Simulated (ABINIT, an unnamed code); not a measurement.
# BaO (Fm-3m): G0W0 with ABINIT, start to end, part 2 of 3

How does a plane-wave GW calculation on BaO (Fm-3m) run from the first input to the gap?

ABINIT 10.8.3; PBE and many-body steps on it, plane waves. Known limits of the many-body steps: not at the basis limit; no spin-orbit coupling.

So far. Step 2 (Ground state): The gap is direct, at (0.500, 0.500, 0.000).

The database entry behind the starting cell differs from later determinations by our own check (about 0.7 % short), so it need not match the best structure at ambient conditions.

## Step 3: Bands along the symmetry lines

Level of this step: DFT, PBE, plane waves, norm-conserving pseudopotentials (ABINIT).

Levels along a band path, at the cheap level, show where the edges lie and whether the meshes to come will hold them.

Contents of run.abi:

```
acell 3*1.0 Angstrom
rprim 
  -0.000000000000 2.750000000000 2.750000000000
  2.750000000000 -0.000000000000 2.750000000000
  2.750000000000 2.750000000000 -0.000000000000
ntypat 2
znucl 56 8
natom 2
typat 1 2
xred 
  0.000000000000 0.000000000000 0.000000000000
  0.500000000000 0.500000000000 0.500000000000
pp_dirpath "pseudos"
pseudos "Ba.upf, O.upf"
ecut 36
iscf -2
irdden 1
kptopt 0
nkpt 50
kpt 
  0.00000000 0.00000000 0.00000000
  0.06250000 0.00000000 0.06250000
  0.12500000 0.00000000 0.12500000
  0.18750000 0.00000000 0.18750000
  0.25000000 0.00000000 0.25000000
  0.31250000 0.00000000 0.31250000
  0.37500000 0.00000000 0.37500000
  0.43750000 0.00000000 0.43750000
  0.50000000 0.00000000 0.50000000
  0.51562500 0.03125000 0.51562500
  0.53125000 0.06250000 0.53125000
  0.54687500 0.09375000 0.54687500
  0.56250000 0.12500000 0.56250000
  0.57812500 0.15625000 0.57812500
  0.59375000 0.18750000 0.59375000
  0.60937500 0.21875000 0.60937500
  0.62500000 0.25000000 0.62500000
  0.37500000 0.37500000 0.75000000
  0.32812500 0.32812500 0.65625000
  0.28125000 0.28125000 0.56250000
  0.23437500 0.23437500 0.46875000
  0.18750000 0.18750000 0.37500000
  0.14062500 0.14062500 0.28125000
  0.09375000 0.09375000 0.18750000
  0.04687500 0.04687500 0.09375000
  0.00000000 0.00000000 0.00000000
  0.06250000 0.06250000 0.06250000
  0.12500000 0.12500000 0.12500000
  0.18750000 0.18750000 0.18750000
  0.25000000 0.25000000 0.25000000
  0.31250000 0.31250000 0.31250000
  0.37500000 0.37500000 0.37500000
  0.43750000 0.43750000 0.43750000
  0.50000000 0.50000000 0.50000000
  0.50000000 0.46875000 0.53125000
  0.50000000 0.43750000 0.56250000
  0.50000000 0.40625000 0.59375000
  0.50000000 0.37500000 0.62500000
  0.50000000 0.34375000 0.65625000
  0.50000000 0.31250000 0.68750000
  0.50000000 0.28125000 0.71875000
  0.50000000 0.25000000 0.75000000
  0.50000000 0.21875000 0.71875000
  0.50000000 0.18750000 0.68750000
  0.50000000 0.15625000 0.65625000
  0.50000000 0.12500000 0.62500000
  0.50000000 0.09375000 0.59375000
  0.50000000 0.06250000 0.56250000
  0.50000000 0.03125000 0.53125000
  0.50000000 0.00000000 0.50000000
istwfk *1
nband 15
nbdbuf 2
tolwfr 1e-08
nstep 40
prtwf 0
prtvol 0
indata_prefix "in"
outdata_prefix "out"
tmpdata_prefix "tmp"
```

The run is started by

```console
$ OMP_NUM_THREADS=1 mpirun -n 4 abinit run.abi > log
```

Numbers of over 12 decimals in the logs are rounded to 6 here.

The log of the run:

```text
.Version 10.8.3 of ABINIT. v10.8.2 released Aug 2026.

 Symmetries : space group Fm -3 m (#225); Bravais cF (face-center cubic)
[... echo of the input left out ...]
== DATASET  1 ==================================================================
-   mpi_nproc: 4, omp_nthreads: 1 (-1 if OMP is not activated)

--- !DatasetInfo
iteration_state: {dtset: 1, }
dimensions: {natom: 2, nkpt: 50, mband: 15, nsppol: 1, nspinor: 1, nspden: 1, mpw: 2922, }
cutoff_energies: {ecut:  36.0, pawecutdg:  -1.0, }
electrons: {nelect:   1.60000000E+01, charge:   0.00000000E+00, occopt:   1.00000000E+00, tsmear:   1.00000000E-02, }

 Real(R)+Recip(G) space primitive vectors, cartesian coordinates (Bohr,Bohr^-1):
 R(1)=  0.0000000  5.1967468  5.1967468  G(1)= -0.0962140  0.0962140  0.0962140
 R(2)=  5.1967468  0.0000000  5.1967468  G(2)=  0.0962140 -0.0962140  0.0962140
 R(3)=  5.1967468  5.1967468  0.0000000  G(3)=  0.0962140  0.0962140 -0.0962140
 Unit cell volume ucvol=  2.8068854E+02 bohr^3
 Angles (23,13,12)=  6.00000000E+01  6.00000000E+01  6.00000000E+01 degrees

 getcut: wavevector=  0.0000  0.0000  0.0000  ngfft=  40  40  40
         ecut(hartree)=     36.000   => boxcut(ratio)=   2.01510

--- Pseudopotential description ------------------------------------------------
- Ba Generated using ONCVPSP code by D. R. Hamann
- 56.00000  10.00000  171031                  znucl, zion, pspdat
12 -101130 2 -1 1958                          pspcod,pspxc,lmax,lloc,mmax
     nproj     2     2     2
  pspatm : epsatm=   26.75150155
         --- l  ekb(1:nproj) -->
             0    6.667868    0.674319
             1    5.008801    0.408242
             2    2.532546    0.415477
 pspatm: atomic psp has been read  and splines computed

- O Generated using ONCVPSP code by D. R. Hamann
-  8.00000   6.00000  171031                  znucl, zion, pspdat
12 -101130 2 -1 936                           pspcod,pspxc,lmax,lloc,mmax
     nproj     2     2     1
  pspatm : epsatm=    6.19545534
         --- l  ekb(1:nproj) -->
[...]
2   -1.331955
 pspatm: atomic psp has been read  and splines computed

--------------------------------------------------------------------------------

================================================================================
 prteigrs : about to open file out_EIG
 Non-SCF case, kpt    1 (  0.00000  0.00000  0.00000), residuals and eigenvalues=
  3.12E-09  7.39E-09  1.46E-09  2.67E-09  2.17E-09  3.38E-09  4.21E-09  9.98E-09
  1.07E-09  4.78E-09  3.44E-09  7.26E-09  2.80E-09  2.11E-09  1.78E-09
 -7.3980E-01 -3.4032E-01 -1.6861E-01 -1.6861E-01 -1.6861E-01  1.9608E-01
  1.9608E-01  1.9608E-01  3.4664E-01  3.8498E-01  3.8498E-01  3.8498E-01
[...]
Non-SCF case, kpt    2 (  0.06250  0.00000  0.06250), residuals and eigenvalues=
  2.95E-09  1.83E-09  4.91E-09  2.98E-09  8.27E-09  3.44E-09  1.90E-09  1.87E-09
[...]
2.94E-09  5.54E-09  4.59E-09  3.88E-09  1.44E-09  1.26E-09  1.38E-09  2.90E-09
  5.30E-09  6.84E-09  8.82E-09  6.75E-09  1.56E-09  3.31E-09  3.21E-09
[...]
Non-SCF case, kpt   49 (  0.50000  0.03125  0.53125), residuals and eigenvalues=
[...]
Non-SCF case, kpt   50 (  0.50000  0.00000  0.50000), residuals and eigenvalues=
[...]
-7.2681E-01 -3.4765E-01 -2.2606E-01 -1.9131E-01 -1.9131E-01  2.0437E-01
  2.0437E-01  2.1221E-01  2.8345E-01  4.3583E-01  5.4353E-01  5.5809E-01
[...]
--- !ResultsGS
iteration_state: {dtset: 1, }
comment   : Summary of ground state results
lattice_vectors:
- [ -0.0000000,   5.1967468,   5.1967468, ]
- [  5.1967468,  -0.0000000,   5.1967468, ]
- [  5.1967468,   5.1967468,  -0.0000000, ]
lattice_lengths: [   7.34931,    7.34931,    7.34931, ]
lattice_angles: [ 60.000,  60.000,  60.000, ] # degrees, (23, 13, 12)
lattice_volume:   2.8068854E+02
convergence: {deltae:  0.000E+00, res2:  0.000E+00, residm:  9.981E-09, diffor:  0.000E+00, }
etotal    :  -4.47291027E+01
entropy   :   0.00000000E+00
fermie    :   2.12211073E-01
cartesian_stress_tensor: null
pressure_GPa: null
xred      :
- [  0.0000E+00,   0.0000E+00,   0.0000E+00, Ba]
- [  5.0000E-01,   5.0000E-01,   5.0000E-01,  O]
cartesian_forces: null
force_length_stats: {min: null, max: null, mean: null, }

 Integrated electronic density in atomic spheres:
 ------------------------------------------------
 Atom  Sphere_radius  Integrated_density
[...]
================================================================================

 ----iterations are completed or convergence reached----

 Mean square residual over all n,k,spin=   44.199E-10; max=  99.812E-10
 reduced coordinates (array xred) for    2 atoms
       0.000000000000      0.000000000000      0.000000000000
       0.500000000000      0.500000000000      0.500000000000

 cartesian coordinates (angstrom) at end:
    1      0.000000     0.000000     0.000000
    2      2.750000     2.750000     2.750000
 length scales=  1.889726125908  1.889726125908  1.889726125908 bohr
              =  1.000000000000  1.000000000000  1.000000000000 angstroms
 prteigrs : about to open file out_EIG
 Eigenvalues (hartree) for nkpt=  50  k points:
 kpt#   1, nband= 15, wtk=  1.00000, kpt=  0.0000  0.0000  0.0000 (reduced coord)
[...]
kpt#   2, nband= 15, wtk=  1.00000, kpt=  0.0625  0.0000  0.0625 (reduced coord)
[...]
kpt#   3, nband= 15, wtk=  1.00000, kpt=  0.1250  0.0000  0.1250 (reduced coord)
[...]
kpt#  49, nband= 15, wtk=  1.00000, kpt=  0.5000  0.0313  0.5313 (reduced coord)
  -0.72680   -0.34797   -0.22577   -0.19169   -0.19055    0.20248    0.20414    0.21202
   0.28536    0.43743    0.54227    0.54454    0.57541    0.59019    0.70604
 kpt#  50, nband= 15, wtk=  1.00000, kpt=  0.5000  0.0000  0.5000 (reduced coord)
  -0.72681   -0.34765   -0.22606   -0.19131   -0.19131    0.20437    0.20437    0.21221
   0.28345    0.43583    0.54353    0.55809    0.57537    0.57537    0.71422

== END DATASET(S) ==============================================================
================================================================================

 -outvars: echo values of variables after computation  --------
            nband          15
             nkpt          50
          spgroup         225
 [... the other variables as echoed above ...]

 Calculation completed.
```

This step gave:

* gap: 1.939 eV
* k of the valence top: 0.5, 0, 0.5
* k of the conduction bottom: 0.5, 0, 0.5
* least direct gap: 1.939 eV

The gap is 1.939 eV, as in the run before at this level.

The electronic bands at the labelled points (eV, zero at the top of the highest filled band; v1 is the highest filled band, c1 the lowest empty one):

```csv
point,v4,v3,v2,v1,c1,c2,c3,c4
Γ,-10.36,-0.44,-0.44,-0.44,3.66,4.70,4.70,4.70
halfway,-10.65,-1.42,-0.41,-0.41,2.95,5.34,6.95,6.95
X,-10.98,-0.21,-0.21,0.00,1.94,6.08,9.02,9.41
halfway,-10.93,-0.46,-0.39,-0.04,2.34,6.41,7.98,9.22
U,-10.81,-0.99,-0.81,-0.16,3.39,6.59,7.12,8.67
jump to K,-10.81,-0.99,-0.81,-0.16,3.39,6.59,7.12,8.67
halfway,-10.40,-1.62,-1.36,-0.49,4.32,5.71,5.83,6.90
Γ,-10.36,-0.44,-0.44,-0.44,3.66,4.70,4.70,4.70
halfway,-10.43,-1.38,-1.06,-1.06,4.45,5.78,5.78,5.91
L,-10.49,-2.06,-1.57,-1.57,4.96,7.24,7.24,8.19
halfway,-10.47,-1.61,-0.98,-0.92,4.86,5.46,7.93,7.99
W,-10.43,-1.42,-0.22,-0.22,4.60,4.60,6.96,9.90
halfway,-10.71,-0.85,-0.27,-0.08,2.71,6.58,7.07,9.42
X,-10.98,-0.21,-0.21,0.00,1.94,6.08,9.02,9.41
```

The electronic bands as a text plot (rows in eV, shown from -8.0 to 7.0 only):

```
    6.7 |+    ++       ++++   +++     ++     +++  +++     +++++
    6.1 |    +  +++++++       +++++         +++      +      +  ++
    5.5 |  ++ ++           +++  +++++      +          +    +
    4.8 |++  +              ++++   +++++++++ ++++++++++++++
    4.2 | +++              +    ++++++   ++++              +
    3.6 |++  +            +           +++                   +
    3.0 |     ++         +                                   +
    2.3 |       +++   +++                                     ++
    1.7 |          +++                                          +
    1.1 |
    0.4 |
   -0.2 |***********************   *****                *********
   -0.8 | ***   ***     ***     ******  *****         **     **
   -1.4 |    ***           ********         *****************
   -2.1 |                                      ******
   -2.7 |
   -3.3 |
   -3.9 |
   -4.6 |
   -5.2 |
   -5.8 |
   -6.4 |
   -7.1 |
   -7.7 |
         Γ           X  U|K            Γ         L        W     X
```

## Step 4: Empty states on the mesh, 6×6×6 mesh, 128 bands

The sums over transitions need many empty states on a uniform mesh; this step solves for them.

Contents of run.abi:

```
acell 3*1.0 Angstrom
rprim 
  -0.000000000000 2.750000000000 2.750000000000
  2.750000000000 -0.000000000000 2.750000000000
  2.750000000000 2.750000000000 -0.000000000000
ntypat 2
znucl 56 8
natom 2
typat 1 2
xred 
  0.000000000000 0.000000000000 0.000000000000
  0.500000000000 0.500000000000 0.500000000000
pp_dirpath "pseudos"
pseudos "Ba.upf, O.upf"
ecut 36
ngkpt 6 6 6
nshiftk 1
shiftk 0 0 0
kptopt 1
chksymbreak 0
irdden 1
istwfk *1
nband 128
prtvol 0
optdriver 6
gwr_task "HDIAGO"
paral_kgb 0
occopt 1
indata_prefix "in"
outdata_prefix "out"
tmpdata_prefix "tmp"
```

The log of the run:

```text
[banner, memory and clock lines left out]
.Version 10.8.3 of ABINIT. v10.8.2 released Aug 2026.

 Symmetries : space group Fm -3 m (#225); Bravais cF (face-center cubic)
[... echo of the input left out ...]
== DATASET  1 ==================================================================
-   mpi_nproc: 4, omp_nthreads: 1 (-1 if OMP is not activated)

--- !DatasetInfo
iteration_state: {dtset: 1, }
dimensions: {natom: 2, nkpt: 16, mband: 128, nsppol: 1, nspinor: 1, nspden: 1, mpw: 2914, }
cutoff_energies: {ecut:  36.0, pawecutdg:  -1.0, }
electrons: {nelect:   1.60000000E+01, charge:   0.00000000E+00, occopt:   1.00000000E+00, tsmear:   1.00000000E-02, }

.Using double precision arithmetic; gwpc =  8

- Reading GS density from: in_DEN

--- Pseudopotential description ------------------------------------------------
- Ba Generated using ONCVPSP code by D. R. Hamann
- 56.00000  10.00000  171031                  znucl, zion, pspdat
12 -101130 2 -1 1958                          pspcod,pspxc,lmax,lloc,mmax
     nproj     2     2     2
  pspatm : epsatm=   26.75150155
         --- l  ekb(1:nproj) -->
             0    6.667868    0.674319
             1    5.008801    0.408242
             2    2.532546    0.415477
 pspatm: atomic psp has been read  and splines computed

- O Generated using ONCVPSP code by D. R. Hamann
-  8.00000   6.00000  171031                  znucl, zion, pspdat
12 -101130 2 -1 936                           pspcod,pspxc,lmax,lloc,mmax
     nproj     2     2     1
  pspatm : epsatm=    6.19545534
         --- l  ekb(1:nproj) -->
             0    6.056735    0.824024
             1   -4.717130   -1.149271
             2   -1.331955
 pspatm: atomic psp has been read  and splines computed

   5.27151310E+02                                ecore*ucvol(ha*bohr**3)

 Total charge density [el/Bohr^3]
)     Maximum=    9.1694E-01  at reduced coord.    0.4500    0.5500    0.5500
)     Minimum=    4.0572E-04  at reduced coord.    0.0000    0.0000    0.0000
   Integrated=    1.6000E+01

 === KS gaps after direct diagonalization ===
 Direct band gap semiconductor
 Fundamental gap:     1.938 (eV)
   VBM:     5.775 (eV) at k: [ 5.0000E-01,  5.0000E-01,  0.0000E+00]
   CBM:     7.713 (eV) at k: [ 5.0000E-01,  5.0000E-01,  0.0000E+00]
 Direct gap:         1.938 (eV) at k: [ 5.0000E-01,  5.0000E-01,  0.0000E+00]

== END DATASET(S) ==============================================================

 -outvars: echo values of variables after computation  --------
           etotal      0.0000000000E+00
            nband         128
             nkpt          16
          spgroup         225
 [... the other variables as echoed above ...]

 Calculation completed.
```

This step gave:

- gap: 1.938 eV
- k of the valence top: 0.5, 0.5, 0
- k of the conduction bottom: 0.5, 0.5, 0
- least direct gap: 1.938 eV
- k points computed: 16
- lowest point of the top converged band, above the valence top: 100.9182 eV

On this mesh the gap is 1.938 eV.

## Step 5: Screening, 6×6×6 mesh, 120 bands, screening to 179.6 eV

The RPA dielectric matrix is built and inverted for each q.

This step: RPA screening on PBE, plane waves, norm-conserving pseudopotentials.

run.abi, as its differences from that of step 4:

```diff
@@ -20,10 +20,11 @@
 chksymbreak 0
-irdden 1
 istwfk *1
-nband 128
-prtvol 0
-optdriver 6
-gwr_task "HDIAGO"
-paral_kgb 0
 occopt 1
+irdwfk 1
+optdriver 3
+nband 120
+ecuteps 6.6
+inclvkb 2
+awtr 1
+symchi 1
 indata_prefix "in"
```

The log of the run:

```text
.Version 10.8.3 of ABINIT. v10.8.2 released Aug 2026.

 Symmetries : space group Fm -3 m (#225); Bravais cF (face-center cubic)
[... echo of the input left out ...]
== DATASET  1 ==================================================================
-   mpi_nproc: 4, omp_nthreads: 1 (-1 if OMP is not activated)

--- !DatasetInfo
iteration_state: {dtset: 1, }
dimensions: {natom: 2, nkpt: 16, mband: 120, nsppol: 1, nspinor: 1, nspden: 1, mpw: 2914, }
cutoff_energies: {ecut:  36.0, pawecutdg:  -1.0, }
electrons: {nelect:   1.60000000E+01, charge:   0.00000000E+00, occopt:   1.00000000E+00, tsmear:   1.00000000E-02, }

 SCREENING: Calculation of the susceptibility and dielectric matrices

 Based on a program developped by R.W. Godby, V. Olevano, G. Onida, and L. Reining.
 Incorporated in ABINIT by V. Olevano, G.-M. Rignanese, and M. Torrent.
.Using double precision arithmetic ; gwpc =  8

[... cell and pseudopotentials left out ...]
--------------------------------------------------------------------------------

 ==== K-mesh for the wavefunctions ====
 Number of points in the irreducible wedge :    16
[... list of points left out ...]
 Together with 48 symmetry operations and time-reversal symmetry
 yields   216 points in the full Brillouin Zone.

 ==== Q-mesh for the screening function ====
 Number of points in the irreducible wedge :    16
[... list of points left out ...]
 Together with 48 symmetry operations and time-reversal symmetry
 yields   216 points in the full Brillouin Zone.

 setmesh: FFT mesh size selected  =    30x   30x   30
          total number of points  =        27000

 vcoul_init : cutoff-mode = AUXILIARY_FUNCTION
 q-points for optical limit:   1
     1)      0.000010    0.000020    0.000030

- screening: taking advantage of time-reversal symmetry
- Maximum band index for partially occupied states nbvw = 8
- Remaining bands to be divided among processors   nbcw = 112
- Number of bands treated by each node ~28

 Number of electrons calculated from density =   16.0000; Expected =   16.0000
 average of density, n =  0.057003
 r_s =    1.6119
 omega_plasma =   23.0305 [eV]

 calculating chi0 at frequencies [eV] :
  1    0.000000E+00    0.000000E+00
  2    0.000000E+00    2.303049E+01

--------------------------------------------------------------------------------
  q-point number  1        q = ( 0.000000, 0.000000, 0.000000) [r.l.u.]
--------------------------------------------------------------------------------
[... chi0 elements left out ...]
 For q-point:  0.000010 0.000020 0.000030
  dielectric constant =   4.0145
  dielectric constant without local fields =   4.4929

  Average fulfillment of the sum rule on Im[epsilon] for q-point    1 :     84.74  [%]
[... wings left out ...]
  q-point number  2        q = ( 0.166667, 0.000000, 0.000000) [r.l.u.]
--------------------------------------------------------------------------------
[... chi0 elements left out ...]
  Average fulfillment of the sum rule on Im[epsilon] for q-point    2 :     97.61  [%]

 [... 14 further q-points ...]
```

This step gave:

* ε∞ with local fields, on this mesh, along the program's q direction: 4.014
* the same without local fields: 4.493
* plasma frequency: 23.03 eV
* plane waves in the screening matrix: 259

Local fields lower ε∞ by 11 %.

(Part 2 of 3 ends here.)

[Paths, hosts, dates, memory and timing lines, banners, echoed tables and standing remarks are left out of the program output.]

[Logs are printed without paths, hosts, clocks, repeated set-up lines and the standing remarks that a program may print on its own settings, such as how far it seeks lower states.]

[Runs of the session that timed out or met a known fault of the program may be left out.]

[Hosts, paths, dates, database ids (printed as entryN), source tags and the programs' standing remarks are cut or masked in the printed files.]

[G0W0 gaps are taken among the corrected bands and points alone; a level outside them can change the order at an edge.]

[Where the unnamed code stands beside ABINIT at settings called matched, ABINIT's density can come from a denser mesh and the files from another edition; pairs whose starting gaps differed by over 0.03 eV were left out, so agreement reads better than it is.]
